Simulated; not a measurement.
# EuGa4: which magnetic order is lowest

A self-consistent run ends on one state, which hangs on the start. Several orders of EuGa4 are therefore started and their energies compared.

Method: LDA with U = 6 eV on Eu f; plane-wave spin-polarised DFT, collinear, default PAW files, self-consistent single point.

**What experiment says.**

For EuGa4, BaAl4-type tetragonal (Ga self-flux grown single crystal, 4.5 K), “Magnetic structure of divalent europium compound EuGa4 studied by single crystal time-of-flight neutron diffraction” (2016, arxiv:1607.02239) gives, by single-crystal TOF neutron diffraction refinement: moment (ordered moment per Eu, within the basal plane) 6.4 ± 0.2 μB [measured at 4.5 K, not extrapolated to zero; Eu2+ form factor assumed, two-domain model …].

This is a report of a sequence of runs, with most program output left out.

The database entry behind the starting cell differs from later determinations by our own check (about 0.5 % long), so it need not match the best structure at ambient conditions.

In doubt: couplings from runs with rigid moments are approximate, which bears on exchange couplings and what follows from them.

## (1) Starting point

It takes space group I4/mmm (No. 139, tetragonal). Conventional cell: a = 4.420 Å, b = 4.420 Å, c = 10.720 Å, α = 90.00°, β = 90.00°, γ = 90.00°. Eu has 16 Ga at 3.38 to 3.47 Å nearest. Ga has 8 Ga at 2.61 to 3.13 Å and 4 Eu at 3.47 Å nearest. Nearest to Ga lie 5 Ga at 2.57 to 2.61 Å and 4 Eu at 3.38 Å. Farther neighbours are not listed.

As a file:

```cif
data_structure
_symmetry_space_group_name_H-M 'P 1'
_symmetry_Int_Tables_number 1
_cell_length_a 6.2047
_cell_length_b 6.2047
_cell_length_c 6.2047
_cell_angle_alpha 138.268
_cell_angle_beta 138.268
_cell_angle_gamma 60.493
_cell_volume 104.72
loop_
_atom_site_label
_atom_site_type_symbol
_atom_site_fract_x
_atom_site_fract_y
_atom_site_fract_z
_atom_site_occupancy
Eu1 Eu 0.00000 0.00000 0.00000 1
Ga2 Ga 0.75000 0.25000 0.50000 1
Ga3 Ga 0.25000 0.75000 0.50000 1
Ga4 Ga 0.38000 0.38000 0.00000 1
Ga5 Ga 0.62000 0.62000 0.00000 1
```

## (2) Start 1: ferro +

The density is converged from the given moments; the state reached depends on that start.

All moments start parallel, the simplest order.

Input file input.yaml:

```yaml
crystal:
  lattice:
    - [-2.21, 2.21, 5.36]
    - [2.21, -2.21, 5.36]
    - [2.21, 2.21, -5.36]
  atoms:
    - { symbol: Eu, position: [0.0, 0.0, 0.0], spin: 7.0 }
    - { symbol: Ga, position: [0.75, 0.25, 0.5] }
    - { symbol: Ga, position: [0.25, 0.75, 0.5] }
    - { symbol: Ga, position: [0.38, 0.38, 0.0] }
    - { symbol: Ga, position: [0.62, 0.62, 0.0] }
magnetization:
  spin_polarized: true
kpoints:
  mp_grid: { grid: [12, 12, 12] }
hamiltonian:
  xc: lda
  hubbard: { sites: [{ species: Eu, l: f, u_eff: 6.0 }] }
scf:
  occupations: { method: fermi_dirac, width: 0.15 }
checkpoint:
  write: ground.run
  compress: false
  write_wavefunctions: false
  write_every: 100000
```

Run with:

```console
$ dft run input.yaml --threads 4 --pin off --max-ram 8192MiB --backend cpu --events-out ev --progress --plain --runs-dir out
```

Wall time 71 s (4 threads of Arm Neoverse V1, shared host); peak memory 1.5 GiB; 4.2 min of CPU time.

Site moment by atom:

```csv
atom,site moment (μB)
Eu1,6.94
Ga2,-0.01
Ga3,-0.01
Ga4,-0.01
Ga5,-0.01
```

The run ends ferromagnetic, with moments up to 6.94 μB.

## (3) Order 2, typed as antiferro q=(0,0,1/2) +−

Wavevectors q are in fractions of the reciprocal vectors of the first cell as typed.

Opposed moments come next; the k mesh has the same density, so that energies compare.

This order needs a doubled cell of 10 atoms.

input.yaml, the sections that differ from step 2:

```yaml
crystal:
  lattice:
    - [-2.21, 2.21, 5.36]
    - [2.21, -2.21, 5.36]
    - [4.42, 4.42, -10.72]
  atoms:
    - { symbol: Eu, position: [0.0, 0.0, 0.0], spin: 7.0 }
    - { symbol: Eu, position: [0.0, 0.0, 0.5], spin: -7.0 }
    - { symbol: Ga, position: [0.75, 0.25, 0.25] }
    - { symbol: Ga, position: [0.75, 0.25, 0.75] }
    - { symbol: Ga, position: [0.25, 0.75, 0.25] }
    - { symbol: Ga, position: [0.25, 0.75, 0.75] }
    - { symbol: Ga, position: [0.38, 0.38, 0.0] }
    - { symbol: Ga, position: [0.38, 0.38, 0.5] }
    - { symbol: Ga, position: [0.62, 0.62, 0.0] }
    - { symbol: Ga, position: [0.62, 0.62, 0.5] }
kpoints:
  mp_grid: { grid: [12, 12, 6] }
# magnetization, hamiltonian, scf, checkpoint: as in step 2
```

Elapsed: 5.1 min, on 4 threads; peak memory 4.5 GiB; 20 min of CPU time.

Site moment by atom:

```csv
atom,site moment (μB)
Eu1,6.95
Eu2,-6.95
Ga3,0.00
Ga4,0.00
Ga5,0.00
Ga6,0.00
Ga7,0.00
Ga8,0.00
Ga9,0.00
Ga10,0.00
```

The run ends antiferromagnetic, with moments up to 6.95 μB.

## (4) Start 3: antiferro q=(1/2,1/2,1/2) +−

A self-consistent run from these starting moments shows which magnetic state they lead to.

This order needs a doubled cell of 10 atoms.

This run holds the same structure in another cell (a 6.205 → 12.409 Å, b 6.205 → 10.720 Å, c 12.409 → 4.420 Å, α 138.3 → 90.0°, β 138.3 → 69.1°, γ 60.5 → 30.2°).

input.yaml, the sections that differ from step 3:

```yaml
crystal:
  lattice:
    - [-4.42, 4.42, 10.72]
    - [0.0, 0.0, 10.72]
    - [0.0, 4.42, 0.0]
  atoms:
    - { symbol: Eu, position: [0.0, 0.0, 0.0], spin: 7.0 }
    - { symbol: Eu, position: [0.5, 0.0, 0.0], spin: -7.0 }
    - { symbol: Ga, position: [0.0, 0.25, 0.5] }
    - { symbol: Ga, position: [0.5, 0.25, 0.5] }
    - { symbol: Ga, position: [0.5, 0.75, 0.5] }
    - { symbol: Ga, position: [0.0, 0.75, 0.5] }
    - { symbol: Ga, position: [0.0, 0.38, 0.0] }
    - { symbol: Ga, position: [0.5, 0.38, 0.0] }
    - { symbol: Ga, position: [0.0, 0.62, 0.0] }
    - { symbol: Ga, position: [0.5, 0.62, 0.0] }
kpoints:
  mp_grid: { grid: [6, 12, 12] }
# magnetization, hamiltonian, scf, checkpoint: as in step 3
```

Elapsed: 3.8 min, on 4 threads; peak memory 3.3 GiB.

Site moment by atom:

```csv
atom,site moment (μB)
Eu1,6.95
Eu2,-6.95
Ga3,0.00
Ga4,0.00
Ga5,0.00
Ga6,0.00
Ga7,0.00
Ga8,0.00
Ga9,0.00
Ga10,0.00
```

The run ends antiferromagnetic, with moments up to 6.95 μB, 0.579 meV an atom below the first run in free energy.

## (5) Start 4: antiferro q=(0,1/2,0) +−

This order needs a doubled cell of 10 atoms.

This run holds the same structure in another cell (a 12.409 → 6.205 Å, b 10.720 → 12.409 Å, c 4.420 → 6.205 Å, α 90.0 → 138.3°, β 69.1 → 138.3°, γ 30.2 → 60.5°).

input.yaml, the sections that differ from step 4:

```yaml
crystal:
  lattice:
    - [-2.21, 2.21, 5.36]
    - [4.42, -4.42, 10.72]
    - [2.21, 2.21, -5.36]
  atoms:
    - { symbol: Eu, position: [0.0, 0.0, 0.0], spin: 7.0 }
    - { symbol: Eu, position: [0.0, 0.5, 0.0], spin: -7.0 }
    - { symbol: Ga, position: [0.75, 0.125, 0.5] }
    - { symbol: Ga, position: [0.75, 0.625, 0.5] }
    - { symbol: Ga, position: [0.25, 0.375, 0.5] }
    - { symbol: Ga, position: [0.25, 0.875, 0.5] }
    - { symbol: Ga, position: [0.38, 0.19, 0.0] }
    - { symbol: Ga, position: [0.38, 0.69, 0.0] }
    - { symbol: Ga, position: [0.62, 0.31, 0.0] }
    - { symbol: Ga, position: [0.62, 0.81, 0.0] }
kpoints:
  mp_grid: { grid: [12, 6, 12] }
# magnetization, hamiltonian, scf, checkpoint: as in step 4
```

The job ended after 6.5 min (4 threads; peak memory 6.6 GiB).

Residual by cycle:

cycle, log10 residual and a bar from the least value:
```
        1        0.6 ##############################
        2        0.2 ############################
        3       -0.2 ##########################
        4       -1.5 ####################
        5       -2.0 #################
        6       -2.5 ##############
        7       -3.0 ############
        8       -4.3 #####
        9       -5.3
```

The run was cut off at its time limit.

After 9 cycles the residual stands at 5.1e-6.

## (6) Ranking

Lowest of the starts tried; no proof of the ground state. Ranking, by row:

```csv
typed order,final state,order kept,energy over the lowest (meV an atom),energy (meV a magnetic atom),largest moment (μB),net moment (μB a cell),atoms
"antiferro q=(1/2,1/2,1/2) +-",antiferromagnetic,yes,0,0,6.952,0,10
ferro +,ferromagnetic,yes,0.579,2.897,6.942,7.033,5
"antiferro q=(0,0,1/2) +-",antiferromagnetic,yes,0.62,3.101,6.946,0,10
```

## (7) Do the couplings give these energies?

Couplings from a run on the lowest state (rigid moments), for some of the shells:

```csv
pair,distance (Å),mean J (meV),range within the shell (meV)
Eu–Eu,4.42,0.189,0
Eu–Eu,6.20,0.0081,0
Eu–Eu,6.25,0.0316,0
Eu–Eu,8.81,-0.0376,0
Eu–Eu,8.84,0.00116,0
Eu–Eu,9.88,0.00711,0
Eu–Eu,10.72,0.0227,0
```

With E = −Σ J e·e over ordered pairs, summed pair by pair out to 10.80 Å, the orders cost (meV a magnetic atom):

```csv
typed order,self-consistent,from the couplings
"antiferro q=(1/2,1/2,1/2) +-",0.0,0.0
ferro +,2.9,2.1
"antiferro q=(0,0,1/2) +-",3.1,2.7
```

## (8) Outcome

```yaml
lowest_state_found: antiferromagnetic (typed antiferro q=(1/2,1/2,1/2) +−)
largest_site_moment_in_that_state: 6.95 μB
net_moment_a_cell_in_that_state: 0 μB
next_state: ferromagnetic, 2.90 meV a magnetic atom higher
```

Of the runs that finished, the antiferromagnetic state from the start «antiferro q=(1/2,1/2,1/2) +−» lies lowest, with moments up to 6.95 μB, 2.9 meV a magnetic atom below the next, a ferromagnetic state. The moments on Eu change by no more than 1 % between the orders, so they keep their size. The couplings rank the orders as the self-consistent runs do; the largest miss is 0.827 meV, on an order at 2.90 meV. Not in the ranking, since the run did not finish: «antiferro q=(0,1/2,0) +−».

Caveats: Only free energies at a smearing of 0.15 eV are compared; with states at the Fermi level the differences shift at zero width. Only the starts of this study were tried, which is no proof of the ground state: further patterns and wavevectors are not in the ranking. Computed site moments are spin alone, inside a sphere; measured ones hold the orbital part as well. The cell is a database entry; whether it is the phase that this substance takes at low temperature was not checked, so the results belong to this structure alone. The 4f shell is half filled, so it carries no orbital moment to first order.

Comparison with the measured values:

| quantity | measured | LDA with U = 6 eV on Eu f |
| --- | --- | --- |
| moment (Eu) (μB) | 6.4 | 6.95 (+8.6 %) |

Measured values from arxiv:1607.02239 (2016).

Verdict: The moment is off by +8.6 %. No cell relaxation is part of this session.

[Logs and program files are shortened in this print: banners, set-up blocks, solver, clock and traceback lines can be left out without a mark of their own.]

[Logs are printed without paths, hosts, clocks, repeated set-up lines and the standing remarks that a program may print on its own settings, such as how far it seeks lower states.]

[Hosts, paths, dates, database ids (printed as entryN), source tags and the programs' standing remarks are cut or masked in the printed files.]

[Where a cell is said to come from a database of computed structures, the database is the Materials Project.]
